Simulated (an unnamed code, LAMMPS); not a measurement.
# Amorphous Hg33S25Se8 (66 atoms): a short ab initio trajectory

Wanted: a short trajectory of amorphous Hg33S25Se8 (66 atoms) with its pair distributions.

Main program and level: unnamed code; Kohn-Sham DFT, LDA, PAW (set soft_2), plane waves.

## (1) The starting structure

The cell holds 66 atoms: 33 Hg, 25 S and 8 Se. Its edges and angles: a = 12.034 Å, b = 12.034 Å, c = 12.034 Å, α = 90.0°, β = 90.0°, γ = 90.0°. 66 atoms (33 Hg, 25 S, 8 Se) placed at random at 7.67 g/cm³, melted at 2500 K for 10 ps at fixed volume with the Stillinger-Weber II-VI potential (Zhou et al., Phys. Rev. B 88, 085309 (2013)). Quenched from 2500 K to 500 K at 30 K/ps and fixed volume, held 5 ps, then minimised at fixed cell.

What the set-up can't give: The quench rate of 30 K/ps is many orders above laboratory rates, so the cell is likely richer in defects and strain than a real sample. The starting topology of bonds comes from the classical model. Only the Γ point is sampled, in a cell whose shortest periodic width is 12 Å. Spin–orbit coupling is left out, which matters for the levels of the heavy elements.

## (2) The classical run that made the cell

A classical potential makes the cell.

This step: classical MD, Stillinger-Weber II-VI potential (Zhou et al., Phys. Rev. B 88, 085309 (2013)) (LAMMPS 22 Jul 2025 - Update 4).

in.lmp

```
# melt-quench of Hg33S25Se8
units metal
atom_style atomic
boundary p p p
region box block 0 12.0340 0 12.0340 0 12.0340
create_box 3 box
mass 1 200.5920   # Hg
mass 2 32.0600   # S
mass 3 78.9710   # Se
create_atoms 1 random 33 699039 NULL overlap 2.14 maxtry 2000
create_atoms 2 random 25 699046 NULL overlap 2.14 maxtry 2000
create_atoms 3 random 8 699053 NULL overlap 2.14 maxtry 2000
pair_style sw
pair_coeff * * CdTeZnSeHgS0.sw Hg S Se
neigh_modify delay 0 every 1 check yes
thermo_style custom step time temp pe press density
thermo_modify norm yes
timestep 0.001
thermo 100
min_style cg
minimize 1e-4 1e-4 200 2000
reset_timestep 0
velocity all create 2500 699040 mom yes dist gaussian
fix lim all nve/limit 0.05
fix lan all langevin 2500 2500 0.1 699041 zero yes
thermo 500
run 1000 post no
unfix lim
unfix lan
thermo 1666
fix md all nvt temp 2500 2500 0.1
run 10000 post no
unfix md
thermo 6666
fix md all nvt temp 2500 500 0.1
run 66667 post no
unfix md
thermo 2500
fix md all nvt temp 500 500 0.1
run 5000 post no
unfix md
thermo 100
min_style cg
minimize 0 1e-3 2000 20000
write_dump all custom glass.dump id type xs ys zs modify sort id
```

Command:

```console
> lmp -in in.lmp -log none -nocite
```

Output:

```text
LAMMPS (22 Jul 2025 - Update 4)
Created orthogonal box = (0 0 0) to (12.034 12.034 12.034)
Created 33 atoms
Created 25 atoms
Created 8 atoms
   Step          Time           Temp          PotEng         Press         Density
         0   0              0              0.54188634     415905.29      7.6730171
        54   0.054          0             -1.5691311     -3929.1341      7.6730171
Minimization stats:
  Stopping criterion = energy tolerance
  Energy initial, next-to-last, final =
     0.541886335498442  -1.56900066676213  -1.56913110925386
  Force two-norm initial, final = 83.857476 0.36037248
  Iterations, force evaluations = 54 82
   Step          Time           Temp          PotEng         Press         Density
         0   0              2500          -1.5691311      8944.6757      7.6730171
       500   0.5            2286.926      -1.2787307      30445.269      7.6730171
[... 10 lines left out ...]
[... 1 line left out ...]
   Step          Time           Temp          PotEng         Press         Density
[... 12 lines left out ...]
   Step          Time           Temp          PotEng         Press         Density
[... 4 lines left out ...]
   Step          Time           Temp          PotEng         Press         Density
     82667   82.667         500.129       -1.64869       -2663.9962      7.6730171
     82700   82.7           500.129       -1.7166655     -11943.983      7.6730171
     82800   82.8           500.129       -1.7216197     -9642.9539      7.6730171
     82884   82.884         500.129       -1.7238176     -7261.357       7.6730171
Minimization stats:
  Stopping criterion = force tolerance
  Energy initial, next-to-last, final =
      -1.6486900484041  -1.72381759831374   -1.7238175993608
  Force two-norm initial, final = 8.856995 0.00082748357
  Iterations, force evaluations = 217 433
```

## (3) Dynamics started at 600 K

A Nosé–Hoover thermostat steers the temperature while disturbing the dynamics little. The time step is 2.0 fs.

input.yaml

```yaml
crystal:
  lattice:
    - [12.034, 0.0, 0.0]
    - [0.0, 12.034, 0.0]
    - [0.0, 0.0, 12.034]
  atoms:
    - { symbol: Hg, position: [0.98032, 0.53875, 0.38389] }
    - { symbol: Hg, position: [0.67744, 0.67329, 0.79565] }
    - { symbol: Hg, position: [0.55489, 0.6429, 0.45716] }
    - { symbol: Hg, position: [0.77004, 0.80949, 0.25405] }
    - { symbol: Hg, position: [0.20123, 0.73593, 0.50891] }
    - { symbol: Hg, position: [0.74083, 0.06024, 0.93331] }
    - { symbol: Hg, position: [0.94893, 0.31751, 0.745] }
    - { symbol: Hg, position: [0.11718, 0.29343, 0.43459] }
    - { symbol: Hg, position: [0.15256, 0.02563, 0.57105] }
    - { symbol: Hg, position: [0.52713, 0.83194, 0.9772] }
    - { symbol: Hg, position: [0.26536, 0.53129, 0.77722] }
    - { symbol: Hg, position: [0.32328, 0.53029, 0.06341] }
    - { symbol: Hg, position: [0.11547, 0.02084, 0.28233] }
    - { symbol: Hg, position: [0.04075, 0.43706, 0.05799] }
    - { symbol: Hg, position: [0.66611, 0.13186, 0.66429] }
    - { symbol: Hg, position: [0.18909, 0.9124, 0.85283] }
    - { symbol: Hg, position: [0.00715, 0.64798, 0.7777] }
    - { symbol: Hg, position: [0.4643, 0.02666, 0.39] }
    - { symbol: Hg, position: [0.01862, 0.09429, 0.03282] }
    - { symbol: Hg, position: [0.05464, 0.76307, 0.06232] }
    - { symbol: Hg, position: [0.71872, 0.35982, 0.9956] }
    - { symbol: Hg, position: [0.85034, 0.19241, 0.4272] }
    - { symbol: Hg, position: [0.67553, 0.12181, 0.21788] }
    - { symbol: Hg, position: [0.77872, 0.48504, 0.58114] }
    - { symbol: Hg, position: [0.39049, 0.07599, 0.04795] }
    - { symbol: Hg, position: [0.35831, 0.81242, 0.23072] }
    - { symbol: Hg, position: [0.53254, 0.4637, 0.7235] }
    - { symbol: Hg, position: [0.55022, 0.34434, 0.36918] }
    - { symbol: Hg, position: [0.47151, 0.92935, 0.64699] }
    - { symbol: Hg, position: [0.32134, 0.26256, 0.22606] }
    - { symbol: Hg, position: [0.36492, 0.2415, 0.56956] }
    - { symbol: Hg, position: [0.2591, 0.24585, 0.85511] }
    - { symbol: Hg, position: [0.87973, 0.84286, 0.55974] }
    - { symbol: S, position: [0.83265, 0.20094, 0.08883] }
    - { symbol: S, position: [0.84741, 0.67928, 0.92694] }
    - { symbol: S, position: [0.63046, 0.16167, 0.44807] }
    - { symbol: S, position: [0.83162, 0.50979, 0.10712] }
    - { symbol: S, position: [0.06, 0.27483, 0.92232] }
    - { symbol: S, position: [0.73537, 0.8711, 0.05058] }
    - { symbol: S, position: [0.65929, 0.62959, 0.26024] }
    - { symbol: S, position: [0.44182, 0.45808, 0.52214] }
    - { symbol: S, position: [0.19873, 0.43569, 0.22127] }
    - { symbol: S, position: [0.9556, 0.32899, 0.27266] }
    - { symbol: S, position: [0.2717, 0.13046, 0.39392] }
    - { symbol: S, position: [0.51756, 0.96801, 0.18071] }
    - { symbol: S, position: [0.63009, 0.88624, 0.77905] }
    - { symbol: S, position: [0.07762, 0.82554, 0.67519] }
    - { symbol: S, position: [0.20006, 0.35034, 0.6662] }
    - { symbol: S, position: [0.13759, 0.59556, 0.95282] }
    - { symbol: S, position: [0.20727, 0.52275, 0.45758] }
    - { symbol: S, position: [0.46953, 0.67549, 0.11603] }
    - { symbol: S, position: [0.96381, 0.92282, 0.91392] }
    - { symbol: S, position: [0.99107, 0.50261, 0.62228] }
    - { symbol: S, position: [0.95625, 0.70917, 0.24806] }
    - { symbol: S, position: [0.99308, 0.17302, 0.59207] }
    - { symbol: S, position: [0.7225, 0.69166, 0.58699] }
    - { symbol: S, position: [0.74823, 0.42834, 0.37789] }
    - { symbol: S, position: [0.84615, 0.0012, 0.70688] }
    - { symbol: Se, position: [0.31298, 0.05932, 0.73361] }
    - { symbol: Se, position: [0.40675, 0.80684, 0.46112] }
    - { symbol: Se, position: [0.7182, 0.33271, 0.76322] }
    - { symbol: Se, position: [0.21055, 0.93034, 0.09987] }
    - { symbol: Se, position: [0.53486, 0.28326, 0.12924] }
    - { symbol: Se, position: [0.42001, 0.39157, 0.9098] }
    - { symbol: Se, position: [0.53162, 0.14447, 0.87617] }
    - { symbol: Se, position: [0.04161, 0.84361, 0.39322] }
kpoints:
  mp_grid: { grid: [1, 1, 1] }
hamiltonian:
  xc: lda
scf:
  occupations: { method: fermi_dirac, width: 0.05 }
output:
  forces: true
  stress: true
md:
  timestep: 2.0
  n_steps: 47
  ensemble: nvt_nose_hoover
  temperature: 600
  initial_velocities: maxwell_boltzmann
  seed: 9797
```

Command:

```console
> dft run input.yaml --threads 4 --pin off --max-ram 8192MiB --backend cpu --events-out ev --progress --plain --runs-dir out
```

Output:

```text
Warning: md: disabling space-group detection — thermal motion breaks the input geometry's symmetry, so no spatial operation reduces the k-mesh or symmetrises the density; time reversal is kept, so that k and −k are solved as one point where they differ and the mesh holds both, and exact exchange and, on two spinor components, a DFT+U term hold to it where the run has them: [...]
Warning: output.stress: scf.convergence.dr2_threshold = 6.6e-8 eV (the default of an md: trajectory) is looser than the 6.6e-9 eV advised for a printed stress (1e-10 eV for each atom of the cell: 66). What an SCF threshold leaves in a stress goes as its square root, and in the free energy as the threshold itself, and one threshold admits the most on a small cell: [...]
Engine: dft, aarch64-unknown-linux-gnu
Pseudopotentials: kind: paw
Pseudopotential: Hg, paw, valence charge 20, recommended cutoff 420 eV (normal), Hg.paw
Pseudopotential: S, paw, valence charge 6, recommended cutoff 420 eV (normal), S.paw
Pseudopotential: Se, paw, valence charge 16, recommended cutoff 420 eV (normal), Se.paw
[... 3 lines on functional and potentials left out ...]
Crystal: 66 atoms, lattice volume = 1742.730 Å³
Basis set: ecut = 420 eV, 34049 PW (Γ)
Bands: 563, of which v1, the nominal top of the filled ones, is band 469 counted from 1 (468 counted from 0)
Symmetry: 1 space group operations
k-points: 1
[... 10 lines on functional and potentials left out ...]
Initial density: superposition of atomic densities (neutral atoms: chi_scale 0, normalization atom), corrected by the library's trained network
Initial wavefunctions: pseudopotential atomic-orbital guess
Functional: x = slater, c = lda
SCF iter   1: F=—  HF=-511029.724468 eV  |F-HF|=—  |Δ(HF+E_count)|=         —  Δρ=7.97e-3  dr2=3.18e0  ethr=1.77e-3  ⟨swp⟩=5.0  Hψ=1835  notcnv=0  defer=43
preconditioner: auto → LDOS  [metal: Δε(μ)=0.081 eV  Ē_g=9.598 eV  σ=0.050 eV  W_gap=0.38  n_scr=460 (ndim 8)  ℏωp=21.7 eV  f_vac=0.105  D(μ)=24.18/eV (n_scr^D=122)  β→1.0]
SCF iter   2: F=—  HF=-511029.467767 eV  |F-HF|=—  |Δ(HF+E_count)|=   2.57e-1  Δρ=4.60e-3  dr2=8.45e-1  ethr=3.40e-4  ⟨swp⟩=3.0  Hψ=969  notcnv=0  defer=65
SCF iter   3: F=—  HF=-511029.346796 eV  |F-HF|=—  |Δ(HF+E_count)|=   1.21e-1  Δρ=1.43e-3  dr2=1.11e-1  ethr=9.01e-5  ⟨swp⟩=2.0  Hψ=797  notcnv=0  defer=65
SCF iter   4: F=—  HF=-511029.333478 eV  |F-HF|=—  |Δ(HF+E_count)|=   1.33e-2  Δρ=4.83e-4  dr2=1.37e-2  ethr=1.19e-5  ⟨swp⟩=3.0  Hψ=1020  notcnv=0  defer=65
SCF iter   5: F=—  HF=-511029.332160 eV  |F-HF|=—  |Δ(HF+E_count)|=   1.32e-3  Δρ=2.24e-4  dr2=2.26e-3  ethr=1.46e-6  ⟨swp⟩=2.0  Hψ=596  notcnv=0  defer=65
SCF iter   6: F=—  HF=-511029.331832 eV  |F-HF|=—  |Δ(HF+E_count)|=   3.27e-4  Δρ=9.32e-5  dr2=3.90e-4  ethr=2.41e-7  ⟨swp⟩=2.0  Hψ=760  notcnv=0  defer=65
SCF iter   7: F=—  HF=-511029.331858 eV  |F-HF|=—  |Δ(HF+E_count)|=   2.55e-5  Δρ=3.94e-5  dr2=6.20e-5  ethr=4.16e-8  ⟨swp⟩=2.0  Hψ=761  notcnv=0  defer=65
SCF iter   8: F=—  HF=-511029.337706 eV  |F-HF|=—  |Δ(HF+E_count)|=   5.85e-3  Δρ=1.92e-5  dr2=1.60e-5  ethr=6.61e-9  ⟨swp⟩=2.0  Hψ=827  notcnv=0  defer=65
SCF iter   9: F=—  HF=-511029.337704 eV  |F-HF|=—  |Δ(HF+E_count)|=   1.90e-6  Δρ=9.03e-6  dr2=3.40e-6  ethr=1.71e-9  ⟨swp⟩=2.0  Hψ=796  notcnv=0  defer=65
SCF iter  10: F=—  HF=-511029.337703 eV  |F-HF|=—  |Δ(HF+E_count)|=   4.45e-7  Δρ=4.06e-6  dr2=6.83e-7  ethr=3.63e-10  ⟨swp⟩=2.0  Hψ=796  notcnv=0  defer=65
SCF iter  11: F=—  HF=-511029.337703 eV  |F-HF|=—  |Δ(HF+E_count)|=   7.77e-8  Δρ=1.96e-6  dr2=1.77e-7  ethr=7.28e-11  ⟨swp⟩=2.0  Hψ=801  notcnv=0  defer=65
SCF iter  12: F=-511029.337703 eV  HF=-511029.337703 eV  |F-HF|=3.85e-8  |Δ(HF+E_count)|=   1.90e-8  Δρ=9.98e-7  dr2=4.39e-8  ethr=7.04e-12  ⟨swp⟩=3.0  Hψ=1474  notcnv=0
SCF 1 converged in 12 iterations: F = -511029.337703 eV  dr2 = 4.39e-8
  greatest PAW one-centre occupation: 1.000 electrons in one spin orbital (limit 2), on the Hg atom at site 4 (counted from 0), in its partial waves of l = 0
md step     0: t =     0.00 fs  T =   600.0 K  F+E_penalty+E_count = -511029.33770333 eV  E_kin = 5.041140 eV  conserved = -511024.29656337 eV  P_inst = -4.4238 GPa  (12 SCF iters)
[...]
md step     1: t =     2.00 fs  T =   593.1 K  F+E_penalty+E_count = -511029.27958969 eV  E_kin = 4.983086 eV  conserved = -511024.29650953 eV  P_inst = -4.4373 GPa  (9 SCF iters)
[...]
md step     2: t =     4.00 fs  T =   587.6 K  F+E_penalty+E_count = -511029.23331084 eV  E_kin = 4.936903 eV  conserved = -511024.29646337 eV  P_inst = -4.4423 GPa  (9 SCF iters)
md step     3: t =     6.00 fs  T =   583.6 K  F+E_penalty+E_count = -511029.19951769 eV  E_kin = 4.903279 eV  conserved = -511024.29642438 eV  P_inst = -4.4390 GPa  (9 SCF iters)
md step     4: t =     8.00 fs  T =   581.2 K  F+E_penalty+E_count = -511029.17877258 eV  E_kin = 4.882801 eV  conserved = -511024.29639306 eV  P_inst = -4.4276 GPa  (9 SCF iters)
md step     5: t =    10.00 fs  T =   580.3 K  F+E_penalty+E_count = -511029.17154031 eV  E_kin = 4.875948 eV  conserved = -511024.29637006 eV  P_inst = -4.4082 GPa  (3 SCF iters)
[...]
md step    11: t =    22.00 fs  T =   610.5 K  F+E_penalty+E_count = -511029.42060418 eV  E_kin = 5.129208 eV  conserved = -511024.29651099 eV  P_inst = -4.1317 GPa  (4 SCF iters)
md step    12: t =    24.00 fs  T =   621.0 K  F+E_penalty+E_count = -511029.50829604 eV  E_kin = 5.217620 eV  conserved = -511024.29659744 eV  P_inst = -4.0591 GPa  (4 SCF iters)
md step    13: t =    26.00 fs  T =   632.8 K  F+E_penalty+E_count = -511029.60699083 eV  E_kin = 5.316883 eV  conserved = -511024.29670547 eV  P_inst = -3.9789 GPa  (3 SCF iters)
md step    14: t =    28.00 fs  T =   645.7 K  F+E_penalty+E_count = -511029.71523646 eV  E_kin = 5.425455 eV  conserved = -511024.29683481 eV  P_inst = -3.8911 GPa  (4 SCF iters)
md step    15: t =    30.00 fs  T =   659.6 K  F+E_penalty+E_count = -511029.83129089 eV  E_kin = 5.541492 eV  conserved = -511024.29698420 eV  P_inst = -3.7956 GPa  (3 SCF iters)
md step    16: t =    32.00 fs  T =   674.0 K  F+E_penalty+E_count = -511029.95313614 eV  E_kin = 5.662858 eV  conserved = -511024.29715224 eV  P_inst = -3.6923 GPa  (4 SCF iters)
md step    17: t =    34.00 fs  T =   688.8 K  F+E_penalty+E_count = -511030.07850486 eV  E_kin = 5.787154 eV  conserved = -511024.29733643 eV  P_inst = -3.5813 GPa  (3 SCF iters)
md step    18: t =    36.00 fs  T =   703.6 K  F+E_penalty+E_count = -511030.20492436 eV  E_kin = 5.911767 eV  conserved = -511024.29753379 eV  P_inst = -3.4627 GPa  (4 SCF iters)
md step    19: t =    38.00 fs  T =   718.2 K  F+E_penalty+E_count = -511030.32978298 eV  E_kin = 6.033938 eV  conserved = -511024.29773836 eV  P_inst = -3.3365 GPa  (3 SCF iters)
md step    20: t =    40.00 fs  T =   732.1 K  F+E_penalty+E_count = -511030.45042714 eV  E_kin = 6.150862 eV  conserved = -511024.29794163 eV  P_inst = -3.2029 GPa  (9 SCF iters)
md step    21: t =    42.00 fs  T =   745.0 K  F+E_penalty+E_count = -511030.56429544 eV  E_kin = 6.259831 eV  conserved = -511024.29813209 eV  P_inst = -3.0623 GPa  (4 SCF iters)
md step    22: t =    44.00 fs  T =   756.8 K  F+E_penalty+E_count = -511030.66909695 eV  E_kin = 6.358416 eV  conserved = -511024.29829402 eV  P_inst = -2.9150 GPa  (4 SCF iters)
md step    23: t =    46.00 fs  T =   767.1 K  F+E_penalty+E_count = -511030.76303578 eV  E_kin = 6.444695 eV  conserved = -511024.29841196 eV  P_inst = -2.7616 GPa  (4 SCF iters)
[...]
md step    40: t =    80.00 fs  T =   747.4 K  F+E_penalty+E_count = -511031.02388605 eV  E_kin = 6.279167 eV  conserved = -511024.29354687 eV  P_inst = -0.1540 GPa  (10 SCF iters)
md step    41: t =    82.00 fs  T =   744.9 K  F+E_penalty+E_count = -511031.04076078 eV  E_kin = 6.258653 eV  conserved = -511024.29016088 eV  P_inst = -0.0974 GPa  (4 SCF iters)
md step    42: t =    84.00 fs  T =   764.2 K  F+E_penalty+E_count = -511031.24815392 eV  E_kin = 6.420760 eV  conserved = -511024.29283686 eV  P_inst = -0.0976 GPa  (4 SCF iters)
md step    43: t =    86.00 fs  T =   800.6 K  F+E_penalty+E_count = -511031.60595236 eV  E_kin = 6.726353 eV  conserved = -511024.29934670 eV  P_inst = -0.1461 GPa  (5 SCF iters)
md step    44: t =    88.00 fs  T =   842.6 K  F+E_penalty+E_count = -511032.01439565 eV  E_kin = 7.079402 eV  conserved = -511024.30494221 eV  P_inst = -0.2228 GPa  (6 SCF iters)
md step    45: t =    90.00 fs  T =   879.6 K  F+E_penalty+E_count = -511032.38165395 eV  E_kin = 7.389957 eV  conserved = -511024.30727969 eV  P_inst = -0.3066 GPa  (5 SCF iters)
md step    46: t =    92.00 fs  T =   905.9 K  F+E_penalty+E_count = -511032.66143090 eV  E_kin = 7.611246 eV  conserved = -511024.30693840 eV  P_inst = -0.3829 GPa  (5 SCF iters)
[...]
md step    47: t =    94.00 fs  T =   920.9 K  F+E_penalty+E_count = -511032.84873157 eV  E_kin = 7.737297 eV  conserved = -511024.30538724 eV  P_inst = -0.4447 GPa  (10 SCF iters)
SCF converged after 10 iterations
Free energy (F): -511032.848732 eV
Harris-Foulkes:  -511032.848732 eV  (|F-HF|=4.74e-8)
Internal energy: -511032.688178 eV  (E = F + TS)
E sigma→0 (E₀):  -511032.768455 eV
Entropy (-TS):   -0.160554 eV (-2.433 meV/atom)
Fermi energy:    8.236877 eV
--- Per-component energies (eV) ---
  E_band       = -19988.173369
  E_kinetic    = 23514.909531
  E_local      = -143952.381676  (includes V_loc(G=0)·N_el)
  E_nonlocal   = -1293.233627
  E_hartree    = 63254.513882
  E_xc         = -10420.989491
  E_vxc        = -11575.398921  (∫ρ·V_xc dr)
  E_paw        = -347454.654551  (= ΣΔE_a)
  E_vpaw       = -13191.119497  (= ΣTr[D̂ρ^β])
  E_aug_tail   = 0.023144  (compensation charges beyond the density's cutoff)
  E_ewald      = -94721.455287
  E_core_change = 40.579897  (= ΣΔE_core)
  E_smearing   = -0.160554  (= −TS)
  E_closure    = 0.000000  (closes the sum)
  Σ components = -511032.848732   (vs F -511032.848732, Δ=0.00e0)
--- Forces (eV/Å), atoms counted from 1 ---
  atom   1  Hg    -0.22222158     0.51490298    -0.89137147
  atom   2  Hg    -0.27992642    -0.31428184    -1.08167827
  atom   3  Hg    -0.03829422     1.09027835     0.13972333
  atom   4  Hg     0.42985914    -0.42768213    -0.74080952
  atom   5  Hg     0.44211512     1.03197210     0.08372149
  atom   6  Hg     0.60127778    -0.68185624     0.09288832
  atom   7  Hg     0.68642728    -0.69051290    -0.03144050
  atom   8  Hg     1.16196983    -0.43253182     1.06077880
  atom   9  Hg    -0.51020468    -0.34804160     0.17507878
  atom  10  Hg    -0.69295085    -1.16142838     2.05667098
  atom  11  Hg     0.53806825    -0.03335538    -0.31032063
  atom  12  Hg     1.01149781     0.84873761    -0.57183459
  atom  13  Hg     0.03288746     0.06401076     0.46497773
  atom  14  Hg    -0.85388042    -0.20137886    -1.04711843
[...]
atom  65  Se    -0.74365980     0.65592400    -0.06689445
  atom  66  Se     0.88711364     0.75518868    -0.41749998
  max |Σ_I F_I| component: 3.77e-5 eV/Å
--- Stress (GPa, compression-positive) ---
       -0.529331      -0.419434       0.295629
       -0.419434      -0.880333       0.142855
        0.295629       0.142855      -1.368940
  P = ⅓ Tr σ = -0.9262 GPa (-9.262 kbar)
--- MD trajectory: 47 steps, t = 0.0 → 94.0 fs ---
  final state: T = 920.9 K   F+E_penalty+E_count = -511032.84873157 eV   E_kin = 7.737297 eV
  conserved energy: peak-to-peak 1.712e-2 eV (2.594e-4 eV/atom) over 94.0 fs
```

Wall time 17 min (4 threads of Arm Neoverse V2, shared host); peak memory 2.8 GiB; 67 min of CPU time.

The program notes that the SCF threshold is loose for the stress and it switched symmetry off.

The trajectory, sampled:

| time (fs) | T (K) | potential (meV/atom) | conserved (meV/atom) |
| --- | --- | --- | --- |
| 0.0 | 600 | 0.0 | 0.00 |
| 6.0 | 584 | 2.1 | 0.00 |
| 12.0 | 581 | 2.4 | 0.00 |
| 18.0 | 594 | 0.8 | 0.00 |
| 26.0 | 633 | -4.1 | 0.00 |
| 32.0 | 674 | -9.3 | -0.01 |
| 38.0 | 718 | -15.0 | -0.02 |
| 44.0 | 757 | -20.2 | -0.03 |
| 50.0 | 783 | -23.9 | -0.03 |
| 56.0 | 796 | -26.3 | -0.02 |
| 62.0 | 808 | -28.8 | -0.02 |
| 68.0 | 823 | -32.0 | -0.06 |
| 76.0 | 790 | -29.9 | -0.12 |
| 82.0 | 745 | -25.8 | 0.10 |
| 88.0 | 843 | -40.6 | -0.13 |
| 94.0 | 921 | -53.2 | -0.13 |

Mean square displacement from the first frame to the last: Hg 0.063 Å², S 0.27 Å², Se 0.12 Å².

(Part 1 of 3 ends here.)

[Logs are printed without paths, hosts, clocks, repeated set-up lines and the standing remarks that a program may print on its own settings, such as how far it seeks lower states.]

[Hosts, paths, dates, database ids (printed as entryN), source tags and the programs' standing remarks are cut or masked in the printed files.]
